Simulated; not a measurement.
## HCl, mode at q = (-0.5, 0, -0.5) of 1973.9i cm⁻¹, pattern of space group no. 63: energy from the parent against largest atomic shift, fitted and tested on a withheld row

The database entry behind the starting cell is an old determination (1933), so it need not match the best structure at ambient conditions.

System: HCl, mode at q = (-0.5, 0, -0.5) of 1973.9i cm⁻¹, pattern of space group no. 63, 2 H and 2 Cl in the cell. Cell as run: a = 3.067, b = 4.068, c = 7.535 Å, angles 90.0, 90.0, 67.9°, 4 atoms. From the study “What HCl (I4/mmm) distorts into”.

Method: DFT PBEsol, scalar-relativistic, plane waves, PAW. Settings shared by all rows: cutoff 420 eV. Each path keeps the symmetry of its pattern, so a lower phase may lie along a pattern not tried. The q mesh stands for a supercell only 6.1 Å across, so branches between the solved wavevectors are rough. Molecules or layers are held here by dispersion, which a functional without a dispersion term lacks, so the volume and the soft modes are poorly fixed (LDA binds such crystals far too tightly, GGAs too loosely).

Results; the value marked ? is withheld:

```tsv
largest atomic shift (Å)	energy from the parent (meV/atom)
0	0.0
0.04	-5.8
0.08	-21.3
0.14	-52.2
0.22	-76.3
0.32	?
0.45	474.3
```

**Question.** Fit the rows given and predict the energy from the parent at largest atomic shift = 0.32 Å.

**Law.** Measured from the parent, where it is zero, the energy is expanded in even powers of the amplitude, as for a mode whose two signs are alike. In symbols, E = c2 u² + c4 u⁴ + c6 u⁶, with energy from the parent in meV/atom.

**Fit.** Least squares on 5 rows gives c2 = -3502.83, c4 = 43268.6 and c6 = -71131.4.

```tsv
largest atomic shift (Å)	computed	fit	computed − fit
0.04	-5.8	-5.49	-0.31
0.08	-21.3	-20.66	-0.64
0.14	-52.2	-52.57	0.37
0.22	-76.3	-76.24	-0.06
0.45	474.3	474.30	0.00
```

The quadratic term is negative, so the parent is unstable along this mode; the fit's minimum lies at u = 0.214 Å, 76.5 meV/atom down.

**Prediction.** At largest atomic shift = 0.32 Å the law predicts 18.64 meV/atom. The computed value is -3.1 meV/atom, 21.74 below the prediction. The row lies between fitted rows, so this is an interpolation. The miss is 61 times the rms residual of the fit, 0.36.

So the prediction fails: the law follows the fitted rows but not this one.

Wall times in the study that this comes from, which may hold more runs than are used here (PBEsol, HCl, cutoff 420 eV), all on 4 threads of Arm Neoverse V2, shared host:

| run | atoms | k-mesh | q-mesh | runs | wall time |
| --- | --- | --- | --- | --- | --- |
| SCF | 2 | 6×6×6 | – | 1 | 0.34 s |
| cell relaxation | 2 | 6×6×6 | – | 1 | 5.4 s |
| cell relaxation | 2 | 8×8×8 | – | 2 | 3.5 s each |
| DFPT phonons and Raman tensors | 2 | 8×8×8 | – | 1 | 13 min |
| DFPT phonons | 2 | 8×8×8 | 2×2×2 | 1 | 29 s |
| SCF | 4 | 8×8×4 | – | 7 | 0.91 to 0.97 s each |

[Logs are printed without paths, hosts, clocks, repeated set-up lines and the standing remarks that a program may print on its own settings, such as how far it seeks lower states.]

[Hosts, paths, dates, database ids (printed as entryN), source tags and the programs' standing remarks are cut or masked in the printed files.]
